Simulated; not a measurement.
## Sr2YbRuO6: which magnetic order is lowest: cost of one run

PBEsol with U = 6 eV on Yb f and U = 2 eV on Ru d; plane-wave spin-polarised DFT, collinear, default PAW files, self-consistent single point. The cell holds 20 atoms.

To compare like with like, the orbital state of the lowest run so far is carried over.

File input.yaml:

```yaml
crystal:
  lattice:
    - [5.778997, 0.0, 0.0]
    - [0.0, 5.861988, 0.0]
    - [-5.722525, 0.0, 8.199313]
  atoms:
    - { symbol: Sr, position: [0.758859, 0.542114, 0.249842] }
    - { symbol: Sr, position: [0.241141, 0.042114, 0.250158] }
    - { symbol: Sr, position: [0.758859, 0.957886, 0.749842] }
[... 11 atom lines left out ...]
    - { symbol: O, position: [0.228684, 0.693704, 0.96021] }
    - { symbol: O, position: [0.853236, 0.769584, 0.042722] }
    - { symbol: O, position: [0.306285, 0.479563, 0.230007] }
    - { symbol: O, position: [0.146764, 0.230416, 0.957278] }
    - { symbol: O, position: [0.771316, 0.306296, 0.03979] }
    - { symbol: O, position: [0.228684, 0.806296, 0.46021] }
magnetization:
  spin_polarized: true
kpoints:
  mp_grid: { grid: [6, 6, 4] }
hamiltonian:
  xc: pbesol
  hubbard:
    occupation_matrices:
      a4_more:
        matrix:
          - [0.9973, -0.0002, -0.0002, -0.0001, -0.0001, 0.0, 0.0002]
          - [-0.0002, 0.9975, -0.0001, -0.0001, -0.0001, -0.0001, 0.0]
          - [-0.0002, -0.0001, 0.9974, -0.0001, -0.0001, -0.0001, 0.0003]
          - [-0.0001, -0.0001, -0.0001, 0.998, 0.0, 0.0, 0.0001]
          - [-0.0001, -0.0001, -0.0001, 0.0, 0.9976, 0.0, 0.0002]
          - [0.0, -0.0001, -0.0001, 0.0, 0.0, 0.9974, 0.0]
          - [0.0002, 0.0, 0.0003, 0.0001, 0.0002, 0.0, 0.9972]
      a4_less:
        matrix:
          - [0.7383, -0.0579, -0.2534, -0.043, -0.1099, -0.0763, 0.2974]
          - [-0.0579, 0.9849, -0.0566, -0.0096, -0.0246, -0.0172, 0.0663]
          - [-0.2534, -0.0566, 0.7499, -0.0419, -0.1076, -0.0749, 0.2908]
          - [-0.043, -0.0096, -0.0419, 0.9909, -0.0182, -0.0126, 0.0492]
          - [-0.1099, -0.0246, -0.1076, -0.0182, 0.9513, -0.0325, 0.1261]
          - [-0.0763, -0.0172, -0.0749, -0.0126, -0.0325, 0.9753, 0.0877]
          - [0.2974, 0.0663, 0.2908, 0.0492, 0.1261, 0.0877, 0.6569]
      a5_more:
        matrix:
          - [0.9973, -0.0002, 0.0002, -0.0001, 0.0001, 0.0, -0.0002]
          - [-0.0002, 0.9975, 0.0001, -0.0001, 0.0001, -0.0001, 0.0]
          - [0.0002, 0.0001, 0.9974, 0.0001, -0.0001, 0.0001, 0.0003]
          - [-0.0001, -0.0001, 0.0001, 0.998, 0.0, 0.0, -0.0001]
          - [0.0001, 0.0001, -0.0001, 0.0, 0.9976, 0.0, 0.0002]
          - [0.0, -0.0001, 0.0001, 0.0, 0.0, 0.9974, 0.0]
          - [-0.0002, 0.0, 0.0003, -0.0001, 0.0002, 0.0, 0.9972]
      a5_less:
        matrix:
          - [0.7383, -0.0579, 0.2534, -0.0429, 0.1099, -0.0764, -0.2974]
          - [-0.0579, 0.9849, 0.0566, -0.0096, 0.0246, -0.0172, -0.0663]
          - [0.2534, 0.0566, 0.7499, 0.0419, -0.1077, 0.0749, 0.2908]
          - [-0.0429, -0.0096, 0.0419, 0.9909, 0.0182, -0.0127, -0.0492]
          - [0.1099, 0.0246, -0.1077, 0.0182, 0.9512, 0.0326, 0.1262]
          - [-0.0764, -0.0172, 0.0749, -0.0127, 0.0326, 0.9753, -0.0877]
          - [-0.2974, -0.0663, 0.2908, -0.0492, 0.1262, -0.0877, 0.657]
      a6_more:
        matrix:
          - [0.5822, 0.1717, -0.0413, -0.019, 0.012]
          - [0.1717, 0.9069, 0.0144, 0.0028, -0.0174]
          - [-0.0413, 0.0144, 0.949, -0.0375, -0.1043]
          - [-0.019, 0.0028, -0.0375, 0.9363, -0.1359]
          - [0.012, -0.0174, -0.1043, -0.1359, 0.5777]
      a6_less:
        matrix:
          - [0.4489, -0.0157, 0.0038, 0.0042, -0.0012]
          - [-0.0157, 0.3971, -0.0031, 0.0007, 0.0012]
          - [0.0038, -0.0031, 0.4018, -0.0086, 0.012]
          - [0.0042, 0.0007, -0.0086, 0.3894, 0.0199]
          - [-0.0012, 0.0012, 0.012, 0.0199, 0.4461]
      a7_more:
        matrix:
          - [0.5822, 0.1717, 0.0413, -0.019, -0.012]
          - [0.1717, 0.9069, -0.0144, 0.0028, 0.0174]
          - [0.0413, -0.0144, 0.949, 0.0375, -0.1043]
          - [-0.019, 0.0028, 0.0375, 0.9363, 0.1359]
          - [-0.012, 0.0174, -0.1043, 0.1359, 0.5777]
      a7_less:
        matrix:
          - [0.4489, -0.0157, -0.0038, 0.0042, 0.0012]
          - [-0.0157, 0.3971, 0.0031, 0.0007, -0.0012]
          - [-0.0038, 0.0031, 0.4018, 0.0086, 0.012]
          - [0.0042, 0.0007, 0.0086, 0.3894, -0.0199]
          - [0.0012, -0.0012, 0.012, -0.0199, 0.4461]
    sites:
      - { site: 4, l: f, u_eff: 6.0, starting_ns: [{ spin: up, occupation_matrix: a4_more }, { spin: down, occupation_matrix: a4_less }] }
      - { site: 5, l: f, u_eff: 6.0, starting_ns: [{ spin: up, occupation_matrix: a5_less }, { spin: down, occupation_matrix: a5_more }] }
      - { site: 6, l: d, u_eff: 2.0, starting_ns: [{ spin: up, occupation_matrix: a6_more }, { spin: down, occupation_matrix: a6_less }] }
      - { site: 7, l: d, u_eff: 2.0, starting_ns: [{ spin: up, occupation_matrix: a7_less }, { spin: down, occupation_matrix: a7_more }] }
scf:
  occupations: { method: fermi_dirac, width: 0.1 }
  lower_state_search: "off"
checkpoint:
  write: ground.run
  compress: false
  write_wavefunctions: false
  write_every: 100000
```

The run is started by

```console
$ dft run input.yaml --threads 32 --pin off --max-ram 143360MiB --backend cuda --events-out ev --progress --plain --runs-dir out
```

The cutoff in use is 420 eV. For reference, a run of the same kind (20 atoms, 56 k-points, 119 bands, 5,443 plane waves and two spins; 87 SCF cycles) took 48 s and 6.5 GiB on the same hardware.

Q: Estimate wall time and peak memory on 1 × NVIDIA GB200 with 32 threads of Arm Neoverse V2, shared host.

A cutoff of 420 eV is a sphere of radius 10.5 Å⁻¹, so a cell of 278 Å³ holds about V·G³/6π² = 5,428 plane waves. Symmetry cuts the 6×6×4 mesh from 144 to 76 points. The run has 76 k-points, 119 bands, 5,443 plane waves and two spins. Taking the work of a cycle as k-points × spins × bands × plane waves, that is 1.4 times the reference, or 66 s at the reference's 87 cycles. The run needed 47 SCF cycles, which makes it about 36 s. Measured: about 35 s, with a peak of 6.1 GiB of host memory. The estimate holds within 25 %.

[Logs and program files are shortened in this print: banners, set-up blocks, solver, clock and traceback lines can be left out without a mark of their own.]

[Logs are printed without paths, hosts, clocks, repeated set-up lines and the standing remarks that a program may print on its own settings, such as how far it seeks lower states.]

[Hosts, paths, dates, database ids (printed as entryN), source tags and the programs' standing remarks are cut or masked in the printed files.]

[Where a cell is said to come from a database of computed structures, the database is the Materials Project.]
